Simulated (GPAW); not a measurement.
# Miller's rule for boron phosphide: second-order susceptibility and coherence length at a near-infrared pump

A crystal that is to double the frequency of a near-infrared laser needs two numbers: the second-order susceptibility at the pump frequency, and the thickness over which the harmonic keeps growing. The susceptibility is often known only at low frequency. Miller's rule carries it upward using nothing but the linear dielectric function, which also gives the thickness. Boron phosphide in its cubic zincblende form is a clean case, since a single independent element, $\chi^{(2)}_{xyz}$, describes its whole second-order response.

## From an anharmonic spring to Miller's rule

Let each of $N$ electrons per volume sit in a slightly lopsided well:

$$\ddot x+\omega_0^2x+ax^2=-\frac{eE}{m}.$$

This is the first approximation: one resonance stands for all electronic transitions, and damping is dropped. The field is $E(t)=\tfrac12E_\omega e^{-i\omega t}+\text{c.c.}$, and the displacement amplitudes are defined in the same way. With $D(\omega)=\omega_0^2-\omega^2$, the first order in the field gives

$$x^{(1)}=-\frac{eE_\omega}{mD(\omega)},\qquad \chi^{(1)}(\omega)=\frac{Ne^2}{\varepsilon_0mD(\omega)}.$$

The second approximation is to treat $ax^2$ as small. Its part at $2\omega$ then drives

$$x^{(2)}(2\omega)=-\frac{a\,[x^{(1)}]^2}{2D(2\omega)}.$$

With $P=-Nex$ and the convention $P^{(2)}(t)=\varepsilon_0\chi^{(2)}E(t)^2$, this becomes

$$\chi^{(2)}=\frac{Nae^3}{\varepsilon_0m^2D(2\omega)D(\omega)^2}=\Delta\,\chi^{(1)}(2\omega)\,[\chi^{(1)}(\omega)]^2,\qquad \Delta=\frac{m\varepsilon_0^2a}{N^2e^3}.$$

The frequency has vanished from $\Delta$. In a crystal each linear factor belongs to the axis of its own field:

$$\Delta=\frac{\chi^{(2)}_{ijk}}{\chi_{ii}(2\omega)\chi_{jj}(\omega)\chi_{kk}(\omega)},\qquad \chi_{ii}=\varepsilon_{ii}-1.$$

Cubic symmetry makes the three axes equivalent, so one function $\varepsilon$ serves for all three factors.

## Why the harmonic stops growing

The source of the harmonic travels with wave number $2k_\omega=4\pi n_\omega/\lambda$, where $\lambda$ is the pump wavelength in vacuum. The free harmonic wave has $k_{2\omega}=4\pi n_{2\omega}/\lambda$. They slip apart at the rate

$$\Delta k=\frac{4\pi}{\lambda}(n_{2\omega}-n_\omega).$$

For an undepleted pump and no absorption, the harmonic intensity follows $\sin^2(\Delta k\,z/2)$ and first peaks at

$$l_c=\frac{\pi}{|\Delta k|}=\frac{\lambda}{4|n_{2\omega}-n_\omega|}.$$

## Boron phosphide

The inputs are computed with a semilocal density functional, for a measured cell.

| quantity | symbol | value | unit | origin |
| --- | --- | --- | --- | --- |
| k-point mesh, second-harmonic calculation | $\mathbf{k}$ | 12×12×12 | – | setting of the run |
| k-point mesh, linear response | $\mathbf{k}'$ | 13×13×13 | – | setting of the run |
| broadening in the second-harmonic sum | $\eta$ | 0.05 | eV | setting of the run |
| bands in that sum | $N_b$ | 16 | – | setting of the run |
| origin of the cell | $\text{cell}$ | measured (diffraction) | – | structure |
| least direct gap on the mesh | $E_g^{dir}$ | 3.405 | eV | computed [1] |
| low pump photon energy | $E_0$ | 0.0500 | eV | computed [2] |
| χ⁽²⁾_xyz there | $\chi^{(2)}(E_0)$ | 30.21 | pm/V | computed [2] |
| pump photon energy | $E$ | 1.141 | eV | chosen condition |
| ε₁ at 2E₀, without local fields | $\varepsilon_{}(2E₀)$ | 9.428 | – | computed [3] |
| ε₁ at E₀, without local fields | $\varepsilon_{}(E₀)$ | 9.426 | – | computed [3] |
| ε₁ at 2E, without local fields | $\varepsilon_{}(2E)$ | 11.02 | – | computed [3] |
| ε₁ at E, without local fields | $\varepsilon_{}(E)$ | 9.762 | – | computed [3] |

[1] Computed: GPAW 26.7.0, DFT, PBE, plane-wave PAW (GPAW data sets), scalar-relativistic, bands on a dense mesh at fixed density.

[2] Computed: GPAW 26.7.0, DFT, PBE, plane-wave PAW (GPAW data sets), scalar-relativistic, independent-particle second-harmonic generation.

[3] Computed: GPAW 26.7.0, DFT, PBE, plane-wave PAW (GPAW data sets), scalar-relativistic, linear-response TDDFT, optical limit.

Constants: $hc$ = 1239.8 eV nm.

The low photon energy $E_0$ stands for the static limit of the electrons alone. A real crystal also responds there through its optical phonons, which are absent from these values.

The product of linear susceptibilities at low energy is

$$P_0=(9.428-1)(9.426-1)^2=598.4,$$

which fixes Miller's coefficient:

$$\Delta=\frac{30.21\ \text{pm/V}}{598.4}=0.05048\ \text{pm/V}.$$

The linear susceptibilities are pure numbers, so $\Delta$ keeps the unit of $\chi^{(2)}$. It also keeps its sign, which depends on the choice of axes and on which sublattice sits at the origin.

At the pump,

$$P=(11.02-1)(9.762-1)^2=769.3,$$

$$\chi^{(2)}(E)=\Delta P=0.05048\ \text{pm/V}\times769.3=38.83\ \text{pm/V}.$$

The enhancement over the low-frequency value is

$$\frac{P}{P_0}=\frac{769.3}{598.4}=1.286.$$

Most of it comes from the harmonic: its factor rises by about 19 per cent, each pump factor by only about 4 per cent. In the notation common for laser crystals,

$$d=\frac{\chi^{(2)}}{2}=\frac{38.83\ \text{pm/V}}{2}=19.4\ \text{pm/V}.$$

For the coherence length, the pump wavelength is

$$\lambda=\frac{hc}{E}=\frac{1239.8\ \text{eV nm}}{1.141\ \text{eV}}=1087\ \text{nm}.$$

Both photon energies lie below the direct gap, so absorption is neglected and $n=\sqrt{\varepsilon_1}$:

$$n_{2\omega}=\sqrt{11.02}=3.320,\qquad n_\omega=\sqrt{9.762}=3.124.$$

In a cubic crystal the pump has the same index whatever its polarisation. Hence

$$l_c=\frac{1087\ \text{nm}}{4\,(3.320-3.124)}=1.4\times10^{3}\ \text{nm}=1.4\ \text{µm}.$$

Because the crystal is optically isotropic, no choice of polarisation or direction lengthens this. Growth beyond it requires quasi-phase matching, at first order with a period of $2l_c$, about 2.8 µm.

| quantity | by hand | reference | unit | hand value less reference |
| --- | --- | --- | --- | --- |
| χ⁽²⁾ at the pump, against the sum over states at that frequency | 38.83 | 41.16 (a) | pm/V | −2.3 (−5.7 %) |
| enhancement over the low-frequency value | 1.286 | 1.363 (a) | – | −0.077 (−5.6 %) |

(a) Full calculation, as in [2].

## What the miss says

The reference is a sum over states for independent particles, using the same functional; it is not a measurement. The two lines of the comparison show one and the same miss, because the rule was anchored to that calculation's low-frequency value. Only the growth is tested. Assuming no growth at all would have fallen short by about 27 per cent; the rule predicts a rise of about 29 per cent where the sum over states gives about 36, and so misses about a fifth of the rise.

The single resonance is the likely cause. Replace it by several independent oscillators $\omega_i$ of equal strength and equal $a$. To lowest order in $\omega^2$, the true $\chi^{(2)}$ and the Miller product both grow as

$$1+6\omega^2\left\langle\omega_i^{-2}\right\rangle,$$

but the average carries weights $\omega_i^{-6}$ for $\chi^{(2)}$ and only $\omega_i^{-2}$ for the product. The lowest transitions therefore count for more in $\chi^{(2)}$, which must grow faster than the rule allows. This argument gives the right sign. That it accounts for the full size in boron phosphide is a conjecture, since real transitions differ in strength and can contribute with opposite signs.

The broadening of 0.15 eV in the linear response also lowers the estimate, but by less. The harmonic lies about 1.1 eV below the direct gap, so the real part of a transition at the edge is reduced by the square of 0.15/1.1, about two per cent. Transitions higher up, which carry most of the strength, are affected less still.

As the harmonic approaches the direct gap, the weighting of the lowest transitions becomes stronger and a constant $\Delta$ ceases to be useful. At the present pump the rule is a fair guide to the dispersion, but it inherits the errors of its inputs. The semilocal gap is too small, which makes both $\chi^{(2)}$ and its dispersion too large, and the comparison cannot reveal this because both sides share it. The slow convergence of $\chi^{(2)}$ with the $\mathbf{k}$ mesh likewise passes into the anchor, although a common scale error cancels in the enhancement.

The coherence length is more exposed, as it rests on a small difference of indices: a difference smaller by a tenth lengthens it by about a tenth. With the dispersion overestimated, 1.4 µm is more likely too short than too long. Boron phosphide also has an indirect gap below the direct one, so a green harmonic can be weakly absorbed with the help of phonons, a loss that matters in thick, quasi-phase-matched samples far more than over a single coherence length.

Measured cost of this study's runs, whether or not they are used above (GPAW, PBE, BP, 2 atoms, cutoff 500 eV), all on 1 thread of Arm Neoverse V2, shared host:

| run | k-mesh | local-field cutoff | wall time |
| --- | --- | --- | --- |
| SCF | 8×8×8 | – | 3.7 s |
| states at fixed density | 13×13×13 | – | 22 s |
| dielectric function | 13×13×13 | 60 eV | 3.4 s |
| states and momentum matrix elements | 12×12×12 | – | 2.6 min |
| second-harmonic response | 12×12×12 | – | 14 s |

Each time is that of one step. Some steps read the files of earlier runs, which need not all be listed here.

[Starting structures of one or more of these runs were taken from the Crystallography Open Database.]
